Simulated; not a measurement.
# The (111) face of bcc Na (12-atom slab): surface electronic structure, part 2 of 3

How far below the vacuum do the levels of the (111) face of bcc Na (12-atom slab) lie, and where along the normal do they sit?

DFT, PBEsol, plane-wave PAW, default files, scalar-relativistic.

So far, work function, upper face (eV): step 2 (relaxing the atoms) 2.64.

## Step 3: Layer-resolved bands, DOS and potential

The main run: bands along the zone's path, each state's share in the top and middle regions, the DOS and the planar potential.

The input, input.yaml:

```yaml
crystal:
  lattice:
    - [6.0556624741, 0.0, 0.0]
    - [3.027831237, 5.2443575393, 0.0]
    - [0.0, 0.0, 26.5971761897]
  atoms:
    - { symbol: Na, position: [0.0, 0.0, 0.7408818214] }
    - { symbol: Na, position: [0.3333333333, 0.3333333333, 0.7003503724] }
    - { symbol: Na, position: [0.6666666667, 0.6666666667, 0.663739941] }
    - { symbol: Na, position: [0.0, 0.0, 0.610262847] }
    - { symbol: Na, position: [0.3333333333, 0.3333333333, 0.569712678] }
    - { symbol: Na, position: [0.6666666667, 0.6666666667, 0.523237559] }
    - { symbol: Na, position: [0.0, 0.0, 0.476762441] }
    - { symbol: Na, position: [0.3333333333, 0.3333333333, 0.430287322] }
    - { symbol: Na, position: [0.6666666667, 0.6666666667, 0.389737153] }
    - { symbol: Na, position: [0.0, 0.0, 0.336260059] }
    - { symbol: Na, position: [0.3333333333, 0.3333333333, 0.2996496276] }
    - { symbol: Na, position: [0.6666666667, 0.6666666667, 0.2591181786] }
kpoints:
  mp_grid: { grid: [6, 6, 1] }
scf:
  occupations: { method: fermi_dirac, width: 0.05 }
  n_extra_bands: 27
hamiltonian:
  xc: pbesol
  pseudopotentials: { kind: paw }
output:
  forces: true
  write_potential: true
  volumetric_format: []
  efg: { contact_densities: true }
  dos:
    projected: true
    de: 0.05
    e_range: [-30, 12]
    method: { smearing: { sigma: 0.15, scheme: gaussian } }
  eigenstates:
    kpoints:
      - [-0.33333333, 0.33333333, 0.0]
      - [-0.375, 0.3125, 0.0]
      - [-0.41666667, 0.29166667, 0.0]
      - [-0.45833333, 0.27083333, 0.0]
      - [0.5, 0.25, 0.0]
      - [0.45833333, 0.22916667, 0.0]
      # [... 30 more points ...]
      - [-0.375, 0.25, 0.0]
      - [-0.35416667, 0.29166667, 0.0]
    e_range: [-8.0, 4.0]
    unfold:
      supercell_matrix: [[1, 0, 0], [0, 1, 0], [0, 0, 1]]
      layers:
        axis: 3
        edges: [0.108726, 0.362999, 0.396118, 0.603882, 0.637, 0.891273]
```

The run is started by

```console
$ dft run input.yaml --threads 4 --pin off --max-ram 12288MiB --backend cpu --events-out ev --progress --plain --runs-dir out
```

Numbers of over 12 decimals in the logs are rounded to 6 here.

The log of the run:

```text
[...]
Crystal: 12 atoms, lattice volume = 844.675 Å³
Basis set: ecut = 420 eV, 16475 PW (Γ), exchange–correlation on 90×90×360 points (8 copies of the dense FFT grid, shifted against one another)
Bands: 81, of which v1, the nominal top of the filled ones, is band 54 counted from 1 (53 counted from 0)
Symmetry: 12 space group operations
[...]
k-points: 7 of 36
[...]
SCF iter   1: F=—  HF=-17709.362366 eV  |F-HF|=—  |Δ(HF+E_count)|=         —  Δρ=1.87e-3  dr2=3.97e-1  ethr=1.77e-3  ⟨swp⟩=9.0  Hψ=3064  notcnv=0  defer=68
[...]
SCF iter   7: F=-17709.317709 eV  HF=-17709.317709 eV  |F-HF|=5.00e-8  |Δ(HF+E_count)|=   1.20e-7  Δρ=3.23e-6  dr2=9.93e-8  ethr=9.26e-11  ⟨swp⟩=22.9  Hψ=4952  notcnv=0
SCF 1 converged in 7 iterations: F = -17709.317709 eV  dr2 = 9.93e-8
[...]
NSCF: frozen V_eff on 38 k-points
[...]
SCF converged after 7 iterations
Free energy (F): -17709.317709 eV
[...]
Internal energy: -17709.251567 eV  (E = F + TS)
E sigma→0 (E₀):  -17709.284638 eV
Entropy (-TS):   -0.066143 eV (-5.512 meV/atom)
Fermi energy:    -0.280669 eV
[...]
--- Forces (eV/Å), atoms counted from 1 ---
  atom   1  Na    -0.00000000     0.00000000    -0.00745329
  atom   2  Na     0.00000000    -0.00000000     0.00492910
  atom   3  Na     0.00000000    -0.00000000     0.00103758
  atom   4  Na     0.00000000    -0.00000000     0.01163553
  atom   5  Na    -0.00000000     0.00000000    -0.09415523
  atom   6  Na     0.00000000    -0.00000000     0.03192577
  atom   7  Na     0.00000000     0.00000000    -0.03192577
  atom   8  Na     0.00000000    -0.00000000     0.09415523
  atom   9  Na    -0.00000000     0.00000000    -0.01163553
  atom  10  Na    -0.00000000     0.00000000    -0.00103758
  atom  11  Na    -0.00000000     0.00000000    -0.00492910
  atom  12  Na     0.00000000    -0.00000000     0.00745329
  max |Σ_I F_I| component: 2.46e-18 eV/Å
--- PAW observables at the nuclei: V_zz in 10²¹ V/m², potentials from the cell's mean, atoms counted from 1 ---
  atom   1  Na V_zz =    +0.203880   η = 0.0000   by run symmetry: allowed
            electrostatic potential = -968.785365 V   contact ρ = 5878.763153 e/Å³
  atom   2  Na V_zz =    +0.338990   η = 0.0000   by run symmetry: allowed
            electrostatic potential = -969.105942 V   contact ρ = 5878.711352 e/Å³
  atom   3  Na V_zz =    +0.107716   η = 0.0000   by run symmetry: allowed
            electrostatic potential = -969.170599 V   contact ρ = 5878.143733 e/Å³
  atom   4  Na V_zz =    -0.125780   η = 0.0000   by run symmetry: allowed
            electrostatic potential = -969.254843 V   contact ρ = 5878.143830 e/Å³
  atom   5  Na V_zz =    +0.094663   η = 0.0000   by run symmetry: allowed
            electrostatic potential = -969.244157 V   contact ρ = 5878.363100 e/Å³
  atom   6  Na V_zz =    +0.017140   η = 0.0000   by run symmetry: allowed
            electrostatic potential = -969.288501 V   contact ρ = 5878.201527 e/Å³
  atom   7  Na V_zz =    +0.017140   η = 0.0000   by run symmetry: allowed
            electrostatic potential = -969.288501 V   contact ρ = 5878.201527 e/Å³
  atom   8  Na V_zz =    +0.094663   η = 0.0000   by run symmetry: allowed
            electrostatic potential = -969.244157 V   contact ρ = 5878.363100 e/Å³
  atom   9  Na V_zz =    -0.125780   η = 0.0000   by run symmetry: allowed
            electrostatic potential = -969.254843 V   contact ρ = 5878.143830 e/Å³
  atom  10  Na V_zz =    +0.107716   η = 0.0000   by run symmetry: allowed
            electrostatic potential = -969.170599 V   contact ρ = 5878.143733 e/Å³
  atom  11  Na V_zz =    +0.338990   η = 0.0000   by run symmetry: allowed
            electrostatic potential = -969.105942 V   contact ρ = 5878.711352 e/Å³
  atom  12  Na V_zz =    +0.203880   η = 0.0000   by run symmetry: allowed
            electrostatic potential = -968.785365 V   contact ρ = 5878.763153 e/Å³
--- Band table (eV; the first three rows and the last of 7) ---
  k-point 0: bands = [... 50 lower, -2.2875, -1.3781, -0.3962, 0.5861, 1.4749, 1.7460, 1.7460, 1.7666, ... 23 higher]
  k-point 1: bands = [... 50 lower, -2.1343, -1.2275, -0.2495, 0.3967, 0.7138, 0.7573, 1.0589, 1.3881, ... 23 higher]
  k-point 2: bands = [... 50 lower, -1.6786, -0.9266, -0.7749, -0.5627, 0.1178, 0.2034, 0.6396, 0.9696, ... 23 higher]
  k-point 6: bands = [... 50 lower, -1.5248, -1.1859, -1.1505, -1.1505, -0.4700, -0.4697, -0.4697, 0.4184, ... 23 higher]
```

Wall time 43 s (4 threads of Arm Neoverse V1, shared host); peak memory 2.3 GiB; 2.8 min of CPU time.

Numbers from this step:

```yaml
fermi_energy: -0.2807 eV
zero_of_energy: Fermi level
share_of_occupied_states_in_no_projected_shell: 0.006 of the occupied states in the window
dos_at_the_fermi_level: 8.152 states/eV/cell
```

A(k,E), total over k along the path and E. Zero: Fermi level.

Ten even steps from '_' (0.0 eV⁻¹) to '@' (9.8 eV⁻¹), each cell a mean:
```
--==++####**++++++++##%%**##%%**++++========--------==++==--
--------==**######%%##%%@@@@%%##**++++======------======----
::::::------==++++**##%%@@%%##++++================++==--::::
------::::------====++**********++++++==++++======----::::--
::::----------========::..::--====++++++++++++++====------::
--------------====--::........::--------======------::::----
::--------==++==::......____....::----::::::::----====----::
==----==++==::......................::::::::::....::--======
==++++==::............______..........::::::::::::::----====
====::........____..............____....::::----------======
....::::..................................::::--::::::......
______....::..........................::....________________
____________........::......::::......______________________
____________________________________________________________
____________________________________________________________
____________________________________________________________
____________________________________________________________
____________________________________________________________
____________________________________________________________
____________________________________________________________
____________________________________________________________
____________________________________________________________
```
Columns: k along the path (Å⁻¹) from 0 to 1.64; rows upwards: E (eV) from -7.7 to 3.60.

A(k,E), top over k along the path and E. Zero: Fermi level.

Ten even steps from '0' (0.01 eV⁻¹) to '9' (2.40 eV⁻¹), each cell a mean:
```
445787666578778665454444445654
444446777878998766655544455444
233444455578987655555556665433
444334435566556665656665543334
333443455532123445565556554443
443344444322222233334443333334
234445532111111123333223344432
544553211111111111233322223445
555321111111111111122333333445
432221111111111111112233344444
011221111111111111111222221110
000011211111111111221100000000
000000011111211111100000000000
000000000000000000000000000000
000000000000000000000000000000
000000000000000000000000000000
000000000000000000000000000000
000000000000000000000000000000
000000000000000000000000000000
000000000000000000000000000000
000000000000000000000000000000
000000000000000000000000000000
```
Columns: k along the path (Å⁻¹) from 0 to 1.64; rows upwards: E (eV) from -7.7 to 3.60.

A(k,E), middle over k along the path and E. Zero: Fermi level.

Ten even steps from '_' (0.01 eV⁻¹) to '@' (3.36 eV⁻¹), each cell a mean:
```
::--++**++==----====%%%%**##%%**++==--::::::::::::::::----::
::::----==**********++##@@@@##**++==--------::::::::----::::
....::::::::--++****%%%%%%%%##++==--------------======::::..
..::::::::----::--====**####**++++++++========--==--::......
..::::----::------====::..::--====++++++++==++++==--::::::..
----::::--------++==..........::--------========--::::::----
::----------++==::..__________..::--::::::::::--======----::
==----==++++--....______________....::::::::::..::::========
====++++--::..........________........::--::::::::::--======
**++--::......____..............____....::------------==++**
..::::::..................................::--====----::....
______..::::..........................::::....______________
____________..::::::::::..::::::::::....____________________
____________________..........______________________________
____________________________________________________________
____________________________________________________________
____________________________________________________________
____________________________________________________________
____________________________________________________________
____________________________________________________________
____________________________________________________________
____________________________________________________________
```
Columns: k along the path (Å⁻¹) from 0 to 1.64; rows upwards: E (eV) from -7.7 to 3.60.

Peaks of A(k,E) at the labelled points: for each region the eleven nearest the zero at most, each over 6 % of that point's highest, and the highest may be left out; weight and spread sum the levels within three half widths or 0.3 eV, so near peaks share levels. Peaks of the spectral function, the first 40 of 68 rows:

```csv
point,weight on,E (eV),A (1/eV),weight near the peak,rms spread of levels (eV)
K,total,-1.22,6.191,6,0.183
K,total,-0.9,6.367,6,0.183
K,total,-0.2,5.619,3,0
K,total,0.72,5.357,3,0.022
K,total,1.64,4.793,3,0.073
K,total,2.7,5.036,3,0.046
K,total,3.58,5.005,3,0.032
K,top,-0.88,1.78,1.375,0.172
K,top,-0.2,1.68,0.912,0
K,top,0.72,1.513,0.839,0.022
K,top,1.64,1.576,0.994,0.072
K,top,2.7,1.673,1.005,0.045
K,top,3.58,1.475,0.878,0.032
K,middle,-1.24,2.955,2.257,0.162
K,middle,-0.2,2.034,1.115,0
K,middle,0.72,1.83,1.046,0.021
K,middle,1.64,1.001,0.592,0.074
K,middle,2.72,1.369,0.839,0.047
K,middle,3.58,0.865,0.493,0.03
Γ,total,-3.06,2.088,2,0.187
Γ,total,-2.72,2.159,2,0.187
Γ,total,-2,1.924,1,0
Γ,total,-1.1,1.887,1,0
Γ,total,-0.12,1.946,1,0
Γ,total,0.88,2.226,1,0
Γ,total,2.06,9.561,10,0.243
Γ,total,2.38,10.35,11,0.295
Γ,total,3.02,12.01,10,0.237
Γ,top,-2.72,0.617,0.46,0.172
Γ,top,-2,0.587,0.313,0
Γ,top,-1.1,0.513,0.27,0
Γ,top,-0.12,0.603,0.319,0
Γ,top,0.88,0.717,0.354,0
Γ,top,2.38,2.789,2.387,0.248
Γ,top,3.02,3.065,2.509,0.236
Γ,middle,-3.08,1.012,0.749,0.16
Γ,middle,-2,0.679,0.36,0
Γ,middle,-1.1,0.671,0.363,0
Γ,middle,-0.12,0.453,0.21,0
Γ,middle,0.88,0.624,0.256,0
```

The DOS has structure finer than the step of the table below, so its rows give means over 2 eV, whole bins alone (the curve runs from -27.3 to 4.22 eV). Peaks (eV: height): total -24.9: 183; Na 3s -1.7: 4.44, -0.7: 6.10, 0.0: 7.15, 0.9: 4.83; Na 3p* 0.9: 5.36, 1.7: 7.36, 2.9: 13.6, 3.8: 13.5; Na 2p -24.9: 183.

* holds the states left over by the projection beside any projected weight of its own. DOS against E, zero at the Fermi level; means over each step; values in states/eV/cell:

```csv
E (eV),total,Na 3s,Na 3p*,Na 2p
-26,12.3,0.00487,0,12.3
-24,23.7,0.0107,0,23.6
-22,0,0,0,0
-20,0,0,0,0
-18,0,0,0,0
-16,0,0,0,0
-14,0,0,0,0
-12,0,0,0,0
-10,0,0,0,0
-8,0,0,0,0
-6,0,0,0,0
-4,0.0701,0.0699,1.8e-4,0
-2,3.16,3.11,0.0521,0
0,6.36,5.02,1.33,0
2,9.51,2.40,7.11,0
```

Simulated valence spectra by photon energy, shown to 13 eV, since a deeper line would dwarf them at some energies; the 100 % can be that line's tail at the edge; this run's widths, added to any smearing of the DOS itself: Gaussian 0.15 eV, Lorentzian 0.05 eV plus 0.03 an eV of depth. Table of intensity by binding energy, zero at the Fermi level; values in % of the maximum within 13 eV:

```csv
binding energy (eV),21.2 eV,100 eV,1486.7 eV,5414.7 eV,5950 eV
-1.0,0.667,10.9,1.87,1.04,1.01
-0.5,1.57,12.1,2.82,1.97,1.94
0.0,57.4,62.0,57.8,57.5,57.4
0.5,62.7,66.8,64.7,64.5,64.5
1.0,85.0,85.4,89.0,89.3,89.3
1.5,60.8,65.4,64.2,64.1,64.1
2.0,54.2,57.7,58.8,58.9,58.9
2.5,38.2,44.6,42.3,42.1,42.1
3.0,15.0,25.8,18.0,17.3,17.2
3.5,1.52,16.3,3.38,2.18,2.14
4.0,0.615,16.3,2.48,1.20,1.15
4.5,0.367,16.9,2.30,0.957,0.908
5.0,0.250,17.6,2.28,0.858,0.807
5.5,0.183,18.5,2.31,0.817,0.763
6.0,0.140,19.4,2.38,0.805,0.748
6.5,0.111,20.5,2.47,0.810,0.750
7.0,0.0908,21.6,2.58,0.827,0.763
7.5,0.0755,22.8,2.71,0.853,0.786
8.0,0.0638,24.2,2.86,0.886,0.816
8.5,0.0547,25.7,3.02,0.927,0.852
9.0,0.0474,27.3,3.20,0.975,0.895
9.5,0.0415,29.0,3.40,1.03,0.944
10.0,0.0367,31.0,3.63,1.09,1.000
10.5,0.0326,33.2,3.87,1.16,1.06
11.0,0.0292,35.6,4.15,1.24,1.13
11.5,-,38.3,4.46,1.33,1.21
12.0,-,41.2,4.81,1.43,1.31
12.5,-,44.6,5.19,1.54,1.41
```

Maxima picked by a test of local sharpness, so broad peaks and shoulders can be missing; peaks within 0.45 eV of a curve's cut are left out. Valence peaks, by row:

```csv
photon energy (eV),binding energy (eV),height (% of the maximum within 13 eV),main shell,its share (%)
21.2,2.55,38.98,Na 3s,99.66
21.2,1.95,55,Na 3s,99.39
21.2,1.6,64.51,Na 3s,99.14
21.2,0.9,89.21,Na 3s,98.2
21.2,0.75,90.36,Na 3s,97.87
21.2,0.15,100,Na 3s,94.36
100,24.95,35303,Na 2p,100
100,2.55,45.18,Na 3s,69.05
100,1.6,68.41,Na 3s,80.5
100,0.75,91.24,Na 3s,84.71
100,0.15,100,Na 3s,82.59
1487,24.9,4211,Na 2p,99.99
1487,2.55,43.17,Na 3s,96.25
1487,1.95,59.64,Na 3s,97.38
1487,1.65,68.26,Na 3s,97.73
1487,0.9,92.48,Na 3s,98.26
1487,0.75,93.35,Na 3s,98.24
1487,0.15,100,Na 3s,97.91
5415,24.9,1238,Na 2p,99.97
5415,2.55,42.97,Na 3s,98.9
5415,1.95,59.76,Na 3s,99.23
5415,1.65,68.29,Na 3s,99.33
5415,0.9,92.7,Na 3s,99.49
5415,0.75,93.55,Na 3s,99.48
5415,0.15,100,Na 3s,99.38
5950,24.9,1131,Na 2p,99.97
5950,2.55,42.96,Na 3s,98.99
5950,1.95,59.76,Na 3s,99.3
5950,1.65,68.29,Na 3s,99.39
5950,0.9,92.71,Na 3s,99.53
5950,0.75,93.56,Na 3s,99.53
5950,0.15,100,Na 3s,99.44
```

The planar mean, electrostatic potential oscillates, so the rows of the table below give means over windows of 1 Å about each position, cut where the curve ends. Its maxima inside the range that stand out by 2 % of the span (Å: eV): 7.4: -0.810, 8.4: -1.15, 9.6: 0.386, 10.9: -0.590, 12.1: -0.0495, 13.3: 0.0336, 14.5: -0.0495, 15.7: -0.590, 17.0: 0.386, 18.2: -1.15, 19.2: -0.810. Its minima: 6.9: -1.53, 8.0: -1.92, 8.9: -1.62, 10.3: -1.46, 11.4: -1.54, 12.7: -1.38, 13.9: -1.38, 15.2: -1.54, 16.3: -1.46, 17.7: -1.62, 18.6: -1.92, 19.7: -1.53.

From the Fermi level. Planar mean, electrostatic potential against z; means over each step:

z (Å), planar mean, electrostatic potential (eV) and a bar from the least value:
```
        0       2.64 ##############################
        1       2.64 ##############################
        2       2.64 ##############################
        3       2.63 ##############################
        4       2.60 ##############################
        5       2.42 ############################
        6       1.46 #####################
        7      -1.06 ###
        8      -1.49 
        9      -1.06 ###
       10      -0.50 #######
       11      -1.06 ###
       12      -0.64 ######
       13      -0.69 ######
       14      -0.84 #####
       15      -0.95 ####
       16      -1.03 ###
       17      -0.21 #########
       18      -1.41 #
       19      -1.33 #
       20      -0.31 #########
       21       2.05 ##########################
       22       2.53 #############################
       23       2.62 ##############################
       24       2.64 ##############################
       25       2.64 ##############################
       26       2.64 ##############################
```

Recipe: projected DOS times atomic cross section and asymmetry factor (unpolarised light, 54.7° from the beam), occupied states only, Fermi edge at 20 K, a Lorentzian width of 0.05 eV growing by 0.03 eV per eV of binding energy, and a resolution of 0.15 eV. Each atom is damped by exp[−depth/(λ cos θ)], θ = 45° from the normal, λ from the universal curve. Curves are cut 10 eV under the photon energy, above any shell that the free atom's threshold puts out of reach, or at the lower edge of the window: 11.2 eV at 21.2 eV, 27.3 eV at 100 eV, 27.3 eV at 1486.7 eV, 27.3 eV at 5414.7 eV and 27.3 eV at 5950 eV. A star in tables and legends marks shells that hold the states left over by the projection (0.6 % of the filled ones), a stand-in for orbitals that the files don't project on. Matrix elements of the solid and inelastic losses aren't modelled, nor non-dipole terms, which matter above 3 keV.

(Part 2 of 3 ends here.)

[Logs are printed without paths, hosts, clocks, repeated set-up lines and the standing remarks that a program may print on its own settings, such as how far it seeks lower states.]

[Hosts, paths, dates, database ids (printed as entryN), source tags and the programs' standing remarks are cut or masked in the printed files.]

[Maps of the electrostatic potential energy from the program leave out the sawtooth potential of an applied field or a dipole correction, so their vacuum need not be flat; work functions include it.]
